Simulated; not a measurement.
# Charge state −1 of Na_Zn in ZnS (F-43m), part 2 of 2

One charge state (−1) of a substitutional impurity in ZnS (F-43m), run in a cell of 54 host atoms with 1 Zn taken out and 1 Na put in.

Plane-wave PAW DFT, r2SCAN; relaxation and single points of a defect supercell at fixed charge in a uniform background.

So far: Set-up; Geometry, r2SCAN.

## (3) Levels and charges at this geometry

Level of this step: plane-wave PAW DFT, r2SCAN; single point of a charged defect supercell on the structure relaxed with r2SCAN; PAW set soft_1.

The relaxed structure is kept and the sampling changed to a 2×2×2 shifted mesh. This run also reports how far each state near the gap is spread.

The sampling is now a 2×2×2 shifted mesh.

qm1.point/input.yaml reads:

```yaml
crystal:
  checkpoint: "../qm1.relax.run"
  host: checkpoint
total_charge: -1
basis:
  ecutwfc: 500
  xc_grid: 2
hamiltonian:
  xc: r2scan
  pseudopotentials: { kind: paw, paw: { folder: soft_1 } }
kpoints:
  mp_grid: { grid: [2, 2, 2], shift: [0.5, 0.5, 0.5] }
scf:
  occupations: { method: fermi_dirac, width: 0.01 }
  max_iter: 60
output:
  forces: true
  eigenvalues: true
  charged_corrections:
    epsilon: 6.09
    static_epsilon: 9.21
    defect_position: [0.666667, 0.333333, 0.666667]
  eigenstates: { localisation: true }
  populations: true
  band_densities: [{ bands: [v1, v1] }, { bands: [c1, c1] }]
  write_density: true
  write_potential: true
  volumetric_format: npy
  elf: true
checkpoint:
  read: "../qm1.relax.run"
  write: "../qm1.point.run"
  compress: false
  write_wavefunctions: false
  write_every: 100000
```

The run is started by

```
$ dft run input.yaml --threads 4 --pin off --max-ram 15073MiB --backend cpu --events-out ev --progress --plain --runs-dir out
```

Numbers of over 12 decimals in the logs are rounded to 6 here.

Log:

```text
[...]
crystal.checkpoint: the structure is that of <dir>, a `relax` run, at its step 6: its result, under r2scan at a charge of -1 e; 54 atoms read, 0 with a starting moment; crystal.structure_sha256 for this input is
[...]
Crystal: 54 atoms, lattice volume = 1057.178 Å³
Basis set: ecut = 500 eV, 26813 PW (Γ), exchange–correlation on 180×180×180 points (8 copies of the dense FFT grid, shifted against one another)
Bands: 296, of which v1, the nominal top of the filled ones, is band 242 counted from 1 (241 counted from 0)
Symmetry: 1 space group operations
[...]
k-points: 4 of 8 (time reversal used)
[...]
Stability of the state it starts from, as read at its close in the unpolarized treatment: not read negative (Ritz values of 1 − χ₀K, real part plus size of imaginary part, from 0.99 to 1.1, by its mixing steps under no symmetry)
[...]
SCF iter   8: F=-112459.081543 eV  HF=-112459.081543 eV  |F-HF|=6.08e-8  |Δ(HF+E_count)|=   2.13e-8  Δρ=2.69e-6  dr2=4.27e-8  dr2_τ=5.98e-10  ethr=2.07e-11  ⟨swp⟩=25.5  Hψ=12198  notcnv=0
SCF 1 converged in 8 iterations: F = -112459.081543 eV  dr2 = 4.27e-8
[...]
SCF converged after 8 iterations
Free energy (F): -112459.081543 eV
[...]
Internal energy: -112459.081543 eV  (E = F + TS)
E sigma→0 (E₀):  -112459.081543 eV
Fermi energy:    7.121413 eV
[...]
--- Forces (eV/Å), atoms counted from 1 ---
  atom   1  Zn     0.02577261     0.02754462     0.02506011
  atom   2  S     -0.02842415     0.00008132    -0.02333932
  [... 8 atoms left out ...]
  atom  11  Zn     0.02704985     0.02042483     0.02290188
  [... 10 atoms left out ...]
  atom  22  S      0.04127729     0.03613887     0.04107775
  [... 1 atom left out ...]
  atom  24  S     -0.03566773    -0.04190070     0.02337954
  [... 3 atoms left out ...]
  atom  28  S     -0.03847849     0.02535330    -0.03198116
  atom  29  Zn     0.03926915     0.02017545     0.01807858
  [... 10 atoms left out ...]
  atom  40  S      0.02340617    -0.03337595    -0.04127707
  [... 4 atoms left out ...]
  atom  45  Zn     0.02003672     0.02051739     0.03937810
  [... 1 atom left out ...]
  atom  47  Na    -0.01075487    -0.01216834    -0.01192961
  [... 3 atoms left out ...]
  atom  51  Zn     0.01171060     0.02573121     0.02894895
  [... 1 atom left out ...]
  atom  53  Zn     0.02283125     0.02334853     0.02196756
  [... 1 atom left out ...]
  max |Σ_I F_I| component: 2.56e-3 eV/Å
--- Charged-cell corrections in eV (Makov–Payne, q = -1.000 e, ε = 6.090 of the electrons, 9.210 with the ions) ---
[...]
E_corr1          = +0.335193  (monopole, q²α_M/2εL)
  F Makov-Payne    = n/a  (the rows are of the electrons' constant alone; dft place-levels tells what screens the charge)
[...]
--- Band table (eV) ---
[...]
[... further k-points left out ...]
--- Löwdin populations: 54 sites ---
  site symbol       q [e]
     0     Zn     10.6799
     1      S      7.1419
  [... 8 atoms left out ...]
    10     Zn     10.6728
  [... 10 atoms left out ...]
    21      S      7.1728
  [... 1 atom left out ...]
    23      S      7.1736
  [... 3 atoms left out ...]
    27      S      7.1736
    28     Zn     10.6724
  [... 10 atoms left out ...]
    39      S      7.1737
  [... 4 atoms left out ...]
    44     Zn     10.6724
  [... 1 atom left out ...]
    46     Na      8.4055
  [... 3 atoms left out ...]
    50     Zn     10.6720
  [... 1 atom left out ...]
    52     Zn     10.6728
  [... 1 atom left out ...]
  spilling = 0.010445 (of n_electrons = 484.000000)
--- Band densities, each state counted as filled ---
  window                                       electrons  max residual (eV)  cut levels
  bands: [v1, v1]                               2.000000             2.2e-9           1
  bands: [c1, c1]                               2.000000             2.2e-4           0
```

It took 3.3 min on 4 threads of Arm Neoverse V1, shared host; peak memory 7.1 GiB.

Under r2SCAN at a 2×2×2 shifted mesh the largest force component on this structure is 0.04 eV/Å.

From eigenstates.tsv, first k-point; energies on the run's zero. The participation number counts the atoms that a state is spread over, of 54; bands count from 0.

| spin | band | energy (eV) | occupation | participation | largest share on | share |
| --- | --- | --- | --- | --- | --- | --- |
| both | 236 | 4.946 | 2.00 | 30.8 | S22 | 0.06 |
| both | 237 | 5.170 | 2.00 | 26.1 | S24 | 0.12 |
| both | 238 | 5.170 | 2.00 | 26.1 | S40 | 0.11 |
| both | 239 | 5.229 | 2.00 | 7.8 | S22 | 0.32 |
| both | 240 | 5.561 | 2.00 | 18.6 | S24 | 0.17 |
| both | 241 | 5.561 | 2.00 | 18.6 | S40 | 0.13 |
| both | 242 | 8.675 | 0.00 | 50.4 | Zn1 | 0.03 |
| both | 243 | 9.373 | 0.00 | 44.7 | Zn33 | 0.03 |
| both | 244 | 9.569 | 0.00 | 38.6 | Zn21 | 0.07 |
| both | 245 | 9.692 | 0.00 | 50.3 | Zn19 | 0.03 |
| both | 246 | 9.693 | 0.00 | 50.3 | Zn23 | 0.03 |

Under r2SCAN at the first k-point of a 2×2×2 shifted mesh, the highest filled state is spread over 19 of 54 atoms, and the lowest empty one, 3.11 eV above it, is spread over 50 of 54 atoms.

Löwdin populations of the atoms near the centre, and their excess over far atoms of the same element, which can also hold differences between inequivalent host sites (the log counts sites from 0):

| atom | distance from the centre (Å) | electrons | excess |
| --- | --- | --- | --- |
| Na47 | 0.02 | 8.406 | - |
| S22 | 2.52 | 7.173 | 0.030 |
| S28 | 2.53 | 7.174 | 0.030 |
| S40 | 2.53 | 7.174 | 0.030 |
| S24 | 2.54 | 7.174 | 0.030 |
| Zn53 | 3.82 | 10.673 | -0.006 |
| Zn45 | 3.82 | 10.672 | -0.007 |
| Zn29 | 3.82 | 10.672 | -0.007 |

Smooth density of the highest filled band in the ac plane at fractional y = 0.333, through the centre, with atoms of Zn and Na within 0.45 Å of it.

Ten steps, logarithmic in the rise over the least value, from '_' (0.000 Å⁻³) to '@' (0.052 Å⁻³), each cell a mean:
```
++==....::::::____::##@@**::==++++==::__--%%##--__::--::..____::
........::----::____..++==::--==++**++--..--==::..::----::..____
________..------::..__......::==##%%%%%%**--........::----::::..
..________..::------..______..--**%%@@@@##++--..______..------::
..__________..::--::::________::==**##%%##**==::________..::--::
______________........__________..--==++++==--....______........
--____....____..::----..____________..::--::....::::::..__::--==
@@**::::--::..__::++%%##--..::::..____..++**==::==++++==::::**%%
%%##==--==++==..__..++##==::--==--::____..++++--==**####**--::++
::--..--++****==::....::::..--++++==::..____..::==##%%@@%%**::__
--..__::==******==--::..__..::==++++++--..____..--++##%%%%##==--
==--..__::==++++++==--::..__..::==++++++--::____..--++####**++++
++==::____..::--====--::..____..::--======::..____..::--======++
----..________..........__________..::::::::..________....::::--
==..____....____::==++::______....__..::====..__________..--++**
@@**::--====--..::++%%##--__::::::::..::**%%++..__....____--**@@
@@%%====++**++--....**##++..::====--::..::****--..::::::..__..++
----::--++##**++::....--::__::==++++--..__::--::..::----::..____
__..::::==++****++==--..____..--++****==::____......::------::__
______..::--++**##**++--..____::==******++--..______..::------::
..________..--++****++--..______::==++++++--::__________..::--::
____________..::------::____....__..::::--::..____________......
..____________::--++**--__..----::..__::****::____________....--
**::____....__..--##@@%%==::==++==--..--##@@##::__......____::++
```
Columns run along a (11.4 Å), rows up along c (11.4 Å). Atoms in or near the plane, at fractional coordinates: Zn at (0.00, 0.00), Zn at (0.00, 0.33), Zn at (0.00, 0.67), Zn at (0.33, 0.00), Zn at (0.33, 0.33), Zn at (0.33, 0.67), Zn at (0.66, 0.00), Zn at (0.67, 0.33), Na at (0.67, 0.67).

Smooth density of the lowest empty band in the ac plane at fractional y = 0.333, through the centre, with atoms of Zn and Na within 0.45 Å of it.

Values in units of 1e-3 Å⁻³, 13 rows by 16 columns, each cell a mean:
```
3.4 1.6 1.5 2.5 1.6 3.7 2.3 1.2 1.6 1.0 2.1 2.7 1.6 1.8 1.8 1.8
1.8 1.8 1.3 4.6 1.9 2.4 3.7 1.6 0.7 1.0 0.9 2.7 2.4 1.6 3.5 1.7
1.3 1.3 1.1 1.2 1.2 1.9 2.7 1.9 0.6 0.2 0.3 1.1 2.1 2.1 1.5 1.4
2.3 1.5 0.9 1.6 2.1 3.2 3.2 1.8 0.8 0.2 0.2 0.3 0.9 1.9 3.0 2.4
3.4 0.9 0.5 0.5 0.8 4.0 1.9 1.2 0.4 0.1 0.3 0.2 0.2 0.5 1.2 2.1
1.1 0.9 1.0 2.5 1.2 1.0 1.5 1.0 1.6 0.7 0.2 0.3 0.2 0.5 1.3 1.1
1.1 1.2 1.3 1.6 1.1 1.0 1.3 1.2 1.6 1.0 0.7 1.2 1.3 1.0 0.9 1.4
1.6 1.3 1.8 3.2 3.1 3.0 2.7 1.5 1.3 1.4 1.8 3.0 2.6 2.8 3.3 1.9
4.0 1.0 0.9 2.1 3.0 8.2 3.4 1.6 0.9 1.1 3.9 3.3 2.4 1.7 2.9 3.5
1.8 1.0 0.7 2.4 1.8 2.9 3.6 1.7 1.6 1.2 0.7 2.0 1.5 1.8 2.6 1.6
1.3 1.5 0.5 1.4 1.7 1.3 2.6 1.8 1.6 1.8 0.4 1.1 1.3 1.6 4.1 2.1
1.8 1.8 1.4 1.0 0.6 0.8 1.3 1.4 1.1 0.6 0.7 1.2 1.3 1.3 1.3 1.1
4.2 2.2 1.3 1.7 1.7 3.8 1.7 1.2 1.1 1.1 3.3 2.4 1.6 1.2 2.4 3.2
```
Columns run along a (11.4 Å), rows up along c (11.4 Å). Atoms in or near the plane, at fractional coordinates: Zn at (0.00, 0.00), Zn at (0.00, 0.33), Zn at (0.00, 0.67), Zn at (0.33, 0.00), Zn at (0.33, 0.33), Zn at (0.33, 0.67), Zn at (0.66, 0.00), Zn at (0.67, 0.33), Na at (0.67, 0.67).

Electrostatic potential energy in the ac plane at fractional y = 0.333, through the centre, with atoms of Zn and Na within 0.45 Å of it. With pseudopotentials it is smooth inside the atoms' cores, unlike the true potential.

Values in eV, 13 rows by 16 columns, each cell a mean:
```
-40 -10   5   1  -4 -35 -23   5   1   1 -26 -34   1   3   2 -15
  5   6   6  -7  -1   6   6   8   3   2   7   6   7   3  -8   3
  9  10  10   7   4   8  10  10   9   8   8  10  10   9   5   5
-18   7  10   6 -22 -27   2  10   9  -1 -27  -1   9  10   0 -31
-52 -11   7   5 -15 -52 -26   6   8   4 -37 -35   6   9   5 -30
 -5   1   4  -8   0  -2  -3   5  -1   3   7   3   7   6  -2   2
  9  10   9   4   3   8  10  10   6   3   8  10  10   9   4   4
 -3   9  10   6 -11  -9   7  10   8  -5 -14   4  10   9   3 -15
-50  -5   8   6 -26 -56 -19   8   8 -10 -54 -35   5   8   2 -41
-21  -6   4  -4   1 -16 -14   5  -3   0  -9 -19   2   1  -3  -2
  8   8   8  -1   0   8   8   9   3  -3   6   8   9   6  -4   4
  6  10  10   7  -1   3   9  10   9   1  -1   8  10   9   5  -2
-36   2   9   6 -30 -47  -8   9   8 -15 -50 -22   7   9  -1 -44
```
Columns run along a (11.4 Å; values clipped at the 3rd and 97th percentile), rows up along c (11.4 Å). Atoms in or near the plane, at fractional coordinates: Zn at (0.00, 0.00), Zn at (0.00, 0.33), Zn at (0.00, 0.67), Zn at (0.33, 0.00), Zn at (0.33, 0.33), Zn at (0.33, 0.67), Zn at (0.66, 0.00), Zn at (0.67, 0.33), Na at (0.67, 0.67).

From the caveats of place-levels on the r2SCAN run of this state at a 2×2×2 shifted mesh, each cut to its opening words:

- charge −1: it parts from the run at its places by a charge that spreads by about 2.5 Å along one vector (1.6 Å or more is wide), by its potential at epsilon 6.09, taken [...]
- charge −1: its alignment with the host at atomic sites is doubtful: the mean over the far sites moves by +0.1292 eV from their farther parts to their nearer, more than [...]

## (4) Outcome

```
charge                                                                 : −1
total moment                                                           : none, the run has no spin polarisation
energy gained in the first finished relaxation of this state as set up : 1.29 eV, from the randomly displaced start
largest displacement from the ideal sites                              : 0.20 Å
neighbours of Na47                                                     : S 2.53, S 2.53, S 2.53, S 2.53, Zn 3.80, Zn 3.80, Zn 3.80, Zn 3.82, Zn 3.82, Zn 3.82, Zn 3.82, Zn 3.82, Zn 3.82, Zn 3.83 Å
move of Na47 off its site                                              : 0.02 Å
highest filled state at the first k-point                              : spread over 19 of 54 atoms
lowest empty state at the first k-point                                : 3.11 eV above it, spread over 50 of 54 atoms
```

**Reading.** At charge −1 the cell relaxes by 1.29 eV from its start (a figure that depends in part on that start) in its first finished relaxation; after the last one (r2SCAN) atoms stand up to 0.20 Å from the ideal sites; at the first k-point the highest filled state is spread over 19 of 54 atoms and the lowest empty one lies 3.11 eV above it. place-levels (r2SCAN) holds charge −1 at 0 μB, and puts (0/−1) at 0.17 eV above the valence top, with a gap of 2.70 eV. The energy fell by 1.292 eV from the randomly displaced start; against the sites as typed, S40 ends farthest off, by 0.20 Å, once the mean shift is taken out. Against a neutral run at the same places, place-levels reads the difference in charge as wide (2.49 Å where it is widest against the cell, wide from 1.62 Å); the carrier so read can be that of either run. Keep in mind: r2SCAN makes the gap too small and tends to spread out bound carriers.

[Logs are printed without paths, hosts, clocks, repeated set-up lines and the standing remarks that a program may print on its own settings, such as how far it seeks lower states.]

[Hosts, paths, dates, database ids (printed as entryN), source tags and the programs' standing remarks are cut or masked in the printed files.]

[A defect's name tells the site on which it was built; relaxed atoms can leave that site.]

[For some hosts the program warned that the k-mesh of the response run may be too coarse for force constants and the static dielectric constant; such warnings are not shown here.]
